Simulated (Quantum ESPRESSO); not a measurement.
## Collinear magnetic orders of KCo2Se2 with Quantum ESPRESSO

Does KCo2Se2 prefer parallel or opposed moments?

Program: Quantum ESPRESSO 7.5. Level of theory: LDA with U = 3.5 eV on Co d (ortho-atomic projectors); plane waves with GBRV 1.5 LDA potentials, no spin-orbit coupling. Results are calculated unless marked as measured.

**1. Starting point**

Symmetry: I4/mmm, No. 139, tetragonal system. The conventional cell has a = 3.898 Å, b = 3.898 Å, c = 13.341 Å, α = 90.00°, β = 90.00°, γ = 90.00°. K has 8 Se at 3.41 Å nearest. Co has 4 Se at 2.35 Å nearest. Nearest to Se lie 4 Co at 2.35 Å and 4 K at 3.41 Å. Farther neighbours and most contacts between anions are not listed.

The cell comes from Materials Project 2023-11-01, a database of computed structures, and need not be the stable phase.

**2. Run 1 (ferro ++)**

The signs are those of the starting moments on the seeded atoms, the atoms that are given a moment.

File pw.in:

```
&CONTROL
  calculation = 'scf'
  prefix = 'pwscf'
  outdir = './tmp'
  pseudo_dir = './pseudo'
  disk_io = 'nowf'
/
&SYSTEM
  ibrav = 0
  celldm(1) = 8
  nat = 5
  ntyp = 3
  ecutwfc = 40
  ecutrho = 280
  nbnd = 40
  occupations = 'smearing'
  smearing = 'fd'
  degauss = 0.00367493
  nspin = 2
  starting_magnetization(1) = 0
  starting_magnetization(2) = 0.1765
  starting_magnetization(3) = 0
/
&ELECTRONS
  conv_thr = 1d-08
  electron_maxstep = 150
  mixing_beta = 0.3
/
ATOMIC_SPECIES
K      39.0983 k_lda_v1.4.uspp.F.UPF
Co     58.9332 co_lda_v1.2.uspp.F.UPF
Se     78.9710 se_lda_v1.uspp.F.UPF
CELL_PARAMETERS alat
  -0.4603387012534    0.4603387012534    1.5756229346634
   0.4603387012534   -0.4603387012534    1.5756229346634
   0.4603387012534    0.4603387012534   -1.5756229346634
ATOMIC_POSITIONS crystal
K       0.0000000000    0.0000000000    0.0000000000
Co      0.2500000000    0.7500000000    0.5000000000
Co      0.7500000000    0.2500000000    0.5000000000
Se      0.3490740000    0.3490740000    0.0000000000
Se      0.6509260000    0.6509260000    0.0000000000
K_POINTS automatic
8 8 8 0 0 0
HUBBARD {ortho-atomic}
U Co-3d 3.5000
```

On the command line:

```bash
$ OMP_NUM_THREADS=1 mpirun -n 4 pw.x -nk 4 -in pw.in > pw.out
```

The log of the run:

```text
Program PWSCF v.7.5 starts

     Message from routine setup:
     using ibrav=0 with symmetry is DISCOURAGED, use correct ibrav instead

     K-points division:     npool     =       4
     Subspace diagonalization in iterative solution of the eigenvalue problem:

     G-vector sticks info
     --------------------
     sticks:   dense  smooth     PW     G-vecs:    dense   smooth      PW
     Sum        2921    1671    599                54131    23407    4983

     Using Slab Decomposition

     bravais-lattice index     =            0
     lattice parameter (alat)  =       8.0000  a.u.
     unit-cell volume          =     683.8128 (a.u.)^3
     number of atoms/cell      =            5
     number of atomic types    =            3
     number of electrons       =        55.00
     number of Kohn-Sham states=           40
     kinetic-energy cutoff     =      40.0000  Ry
     charge density cutoff     =     280.0000  Ry
     scf convergence threshold =      1.0E-08
     mixing beta               =       0.3000
     number of iterations used =            8  plain     mixing
     Exchange-correlation= SLA  PZ   NOGX NOGC
                           (   1   1   0   0   0   0   0)
     Hubbard projectors: ortho-atomic
     Hubbard parameters of DFT+U (Dudarev formulation) in eV:
     U(Co-3d) =  3.5000

     Internal variables: lda_plus_u =T, lda_plus_u_kind = 0

     Internal variables: orbital_resolved =F, hub_pot_fix =F, apply_U = F

     celldm(1)=   8.000000  celldm(2)=   0.000000  celldm(3)=   0.000000
     celldm(4)=   0.000000  celldm(5)=   0.000000  celldm(6)=   0.000000

     crystal axes: (cart. coord. in units of alat)
               a(1) = (  -0.460339   0.460339   1.575623 )
               a(2) = (   0.460339  -0.460339   1.575623 )
               a(3) = (   0.460339   0.460339  -1.575623 )

     reciprocal axes: (cart. coord. in units 2 pi/alat)
               b(1) = (  0.000000  1.086157  0.317335 )
               b(2) = (  1.086157  0.000000  0.317335 )
               b(3) = (  1.086157  1.086157  0.000000 )

     PseudoPot. # 1 for K  read from file:
     k_lda_v1.4.uspp.F.UPF
     Pseudo is Ultrasoft + core correction, Zval =  9.0
     Generated by new atomic code, or converted to UPF format
     Using radial grid of  841 points,  6 beta functions with:
                l(1) =   0
                l(2) =   0
                l(3) =   1
                l(4) =   1
                l(5) =   2
                l(6) =   2
     Q(r) pseudized with  6 coefficients,  rinner =    1.500   1.500   1.500
                                                       1.500   1.500

     PseudoPot. # 2 for Co read from file:
     co_lda_v1.2.uspp.F.UPF
     Pseudo is Ultrasoft + core correction, Zval = 17.0
     Generated by new atomic code, or converted to UPF format
     Using radial grid of  863 points,  6 beta functions with:
                l(1) =   0
                l(2) =   0
                l(3) =   1
                l(4) =   1
                l(5) =   2
                l(6) =   2
     Q(r) pseudized with  8 coefficients,  rinner =    1.200   1.200   1.200
                                                       1.200   1.200

     PseudoPot. # 3 for Se read from file:
     se_lda_v1.uspp.F.UPF
     Pseudo is Ultrasoft + core correction, Zval =  6.0
     Generated by new atomic code, or converted to UPF format
     Using radial grid of  877 points,  6 beta functions with:
                l(1) =   0
                l(2) =   0
                l(3) =   1
                l(4) =   1
                l(5) =   2
                l(6) =   2
     Q(r) pseudized with  8 coefficients,  rinner =    1.300   1.300   1.300
                                                       1.300   1.300

     atomic species   valence    mass     pseudopotential
     K                 9.00    39.09830     K ( 1.00)
     Co               17.00    58.93320     Co( 1.00)
     Se                6.00    78.97100     Se( 1.00)

     Starting magnetic structure
     atomic species   magnetization
     K               0.000
     Co              0.176
     Se              0.000

     16 Sym. Ops., with inversion, found

   Cartesian axes

     site n.     atom                  positions (alat units)
         1        K      tau(   1) = (   0.0000000   0.0000000   0.0000000  )
         2        Co     tau(   2) = (   0.4603387  -0.0000000   0.7878115  )
         3        Co     tau(   3) = (   0.0000000   0.4603387   0.7878115  )
         4        Se     tau(   4) = (  -0.0000000   0.0000000   1.1000180  )
         5        Se     tau(   5) = (   0.0000000   0.0000000   2.0512279  )

     number of k points=    59  Fermi-Dirac smearing, width (Ry)=  0.0037
                       cart. coord. in units 2pi/alat
        k(    1) = (   0.0000000   0.0000000   0.0000000), wk =   0.0019531
        k(    2) = (   0.1357696   0.1357696   0.0000000), wk =   0.0078125
        k(    3) = (   0.2715392   0.2715392   0.0000000), wk =   0.0078125
        k(    4) = (   0.4073088   0.4073088   0.0000000), wk =   0.0078125
        k(    5) = (  -0.5430784  -0.5430784   0.0000000), wk =   0.0039062
        [... 54 further k-points ...]

     Dense  grid:    54131 G-vectors     FFT dimensions: (  75,  75,  75)

     Smooth grid:    23407 G-vectors     FFT dimensions: (  60,  60,  60)

     Check: negative core charge=   -0.000015
     Generating pointlists ...
     new r_m :   0.3326 (alat units)  2.6606 (a.u.) for type    1
     new r_m :   0.2294 (alat units)  1.8355 (a.u.) for type    2
     new r_m :   0.2294 (alat units)  1.8355 (a.u.) for type    3

     Initial potential from superposition of free atoms

     starting charge      52.4971, renormalised to      55.0000

     STARTING HUBBARD OCCUPATIONS:

     =================== HUBBARD OCCUPATIONS ===================
     ------------------------ ATOM    2 ------------------------
     Tr[ns(  2)] (up, down, total) =   5.00000  2.00000  7.00000
     Atomic magnetic moment for atom   2 =   3.00000
     [... lines left out ...]
     ------------------------ ATOM    3 ------------------------
     Tr[ns(  3)] (up, down, total) =   5.00000  2.00000  7.00000
     Atomic magnetic moment for atom   3 =   3.00000
     [... lines left out ...]
     Number of occupied Hubbard levels =   14.0000

     Atomic wfc used for Hubbard projectors are orthogonalized

     Starting wfcs are   42 randomized atomic wfcs

     Self-consistent Calculation

     iteration #  1     ecut=    40.00 Ry     beta= 0.30
     Davidson diagonalization with overlap
     ethr =  1.00E-02,  avg # of iterations =  6.3

     =================== HUBBARD OCCUPATIONS ===================
     ------------------------ ATOM    2 ------------------------
     Tr[ns(  2)] (up, down, total) =   3.85567  0.89078  4.74645
     Atomic magnetic moment for atom   2 =   2.96489
     [... lines left out ...]
     ------------------------ ATOM    3 ------------------------
     Tr[ns(  3)] (up, down, total) =   3.85567  0.89078  4.74645
     Atomic magnetic moment for atom   3 =   2.96489
     [... lines left out ...]
     Number of occupied Hubbard levels =    9.4929

     total energy              =    -732.20649404 Ry
     estimated scf accuracy    <      21.99463382 Ry

     total magnetization       =     5.60 Bohr mag/cell
     absolute magnetization    =     6.18 Bohr mag/cell

     iteration #  2     ecut=    40.00 Ry     beta= 0.30
     Davidson diagonalization with overlap
     ethr =  1.00E-02,  avg # of iterations =  3.0

     total energy              =    -737.78959431 Ry
     estimated scf accuracy    <      28.21187631 Ry

     total magnetization       =     0.15 Bohr mag/cell
     absolute magnetization    =     0.51 Bohr mag/cell

     iteration #  3     ecut=    40.00 Ry     beta= 0.30
     Davidson diagonalization with overlap
     ethr =  1.00E-02,  avg # of iterations =  2.0

     total energy              =    -739.69130279 Ry
     estimated scf accuracy    <       0.62496146 Ry

     total magnetization       =     4.36 Bohr mag/cell
     absolute magnetization    =     4.42 Bohr mag/cell

     [... further iterations left out ...]

     iteration # 23     ecut=    40.00 Ry     beta= 0.30
     Davidson diagonalization with overlap
     ethr =  7.75E-10,  avg # of iterations =  2.1

     total energy              =    -739.83404965 Ry
     estimated scf accuracy    <       0.00000023 Ry

     total magnetization       =     4.63 Bohr mag/cell
     absolute magnetization    =     4.72 Bohr mag/cell

     iteration # 24     ecut=    40.00 Ry     beta= 0.30
     Davidson diagonalization with overlap
     ethr =  4.20E-10,  avg # of iterations =  2.5

     total energy              =    -739.83404764 Ry
     estimated scf accuracy    <       0.00000013 Ry

     total magnetization       =     4.63 Bohr mag/cell
     absolute magnetization    =     4.72 Bohr mag/cell

     iteration # 25     ecut=    40.00 Ry     beta= 0.30
     Davidson diagonalization with overlap
     ethr =  2.31E-10,  avg # of iterations =  4.7

     total energy              =    -739.83405034 Ry
     estimated scf accuracy    <       0.00000001 Ry

     total magnetization       =     4.63 Bohr mag/cell
     absolute magnetization    =     4.72 Bohr mag/cell

     iteration # 26     ecut=    40.00 Ry     beta= 0.30
     Davidson diagonalization with overlap
     ethr =  2.67E-11,  avg # of iterations =  3.8

     Magnetic moment per site  (integrated on atomic sphere of radius R)
     atom   1 (R=0.333)  charge=  8.0484  magn=  0.0282
     atom   2 (R=0.229)  charge= 15.3029  magn=  2.0021
     atom   3 (R=0.229)  charge= 15.3029  magn=  2.0021
     atom   4 (R=0.229)  charge=  3.4037  magn=  0.1296
     atom   5 (R=0.229)  charge=  3.4037  magn=  0.1296

     End of self-consistent calculation

     =================== HUBBARD OCCUPATIONS ===================
     ------------------------ ATOM    2 ------------------------
     Tr[ns(  2)] (up, down, total) =   4.85813  2.86468  7.72281
     Atomic magnetic moment for atom   2 =   1.99344
     [... lines left out ...]
     ------------------------ ATOM    3 ------------------------
     Tr[ns(  3)] (up, down, total) =   4.85813  2.86468  7.72281
     Atomic magnetic moment for atom   3 =   1.99344
     [... lines left out ...]
     Number of occupied Hubbard levels =   15.4456

     Number of k-points >= 100: set verbosity='high' to print the bands.

     the Fermi energy is     8.6498 ev

!    total energy              =    -739.83405044 Ry
     estimated scf accuracy    <          2.0E-09 Ry
     smearing contrib. (-TS)   =      -0.00255764 Ry
     internal energy E=F+TS    =    -739.83149279 Ry

     The total energy is F=E-TS. E is the sum of the following terms:
     one-electron contribution =    -659.28349906 Ry
     hartree contribution      =     350.08552695 Ry
     xc contribution           =    -132.37207277 Ry
     ewald contribution        =    -298.57658424 Ry
     Hubbard energy            =       0.31513632 Ry

     total magnetization       =     4.63 Bohr mag/cell
     absolute magnetization    =     4.72 Bohr mag/cell

     convergence has been achieved in  26 iterations

=------------------------------------------------------------------------------=
   JOB DONE.
=------------------------------------------------------------------------------=
```

The job ended after 5.7 min (4 MPI ranks of Arm Neoverse V2, shared host; peak memory 0.88 GiB).

Spin moment in the atom's sphere by atom:

```
atom  spin moment in the atom's sphere (μB)
  K1                                   0.03
 Co2                                   2.00
 Co3                                   2.00
 Se4                                   0.13
 Se5                                   0.13
```

Numbers from this step:

| Item | Value |
| --- | --- |
| smearing term TS | 0.03480 eV |
| magnetization | 4.631 μB |
| absolute magnetization | 4.722 μB |
| final state | ferromagnetic |

[end of part 1 of 2]

[Logs and program files are shortened in this print: banners, set-up blocks, solver, clock and traceback lines can be left out without a mark of their own.]

[Logs are printed without paths, hosts, clocks, repeated set-up lines and the standing remarks that a program may print on its own settings, such as how far it seeks lower states.]

[Hosts, paths, dates, database ids (printed as entryN), source tags and the programs' standing remarks are cut or masked in the printed files.]

[Where a cell is said to come from a database of computed structures, the database is the Materials Project.]
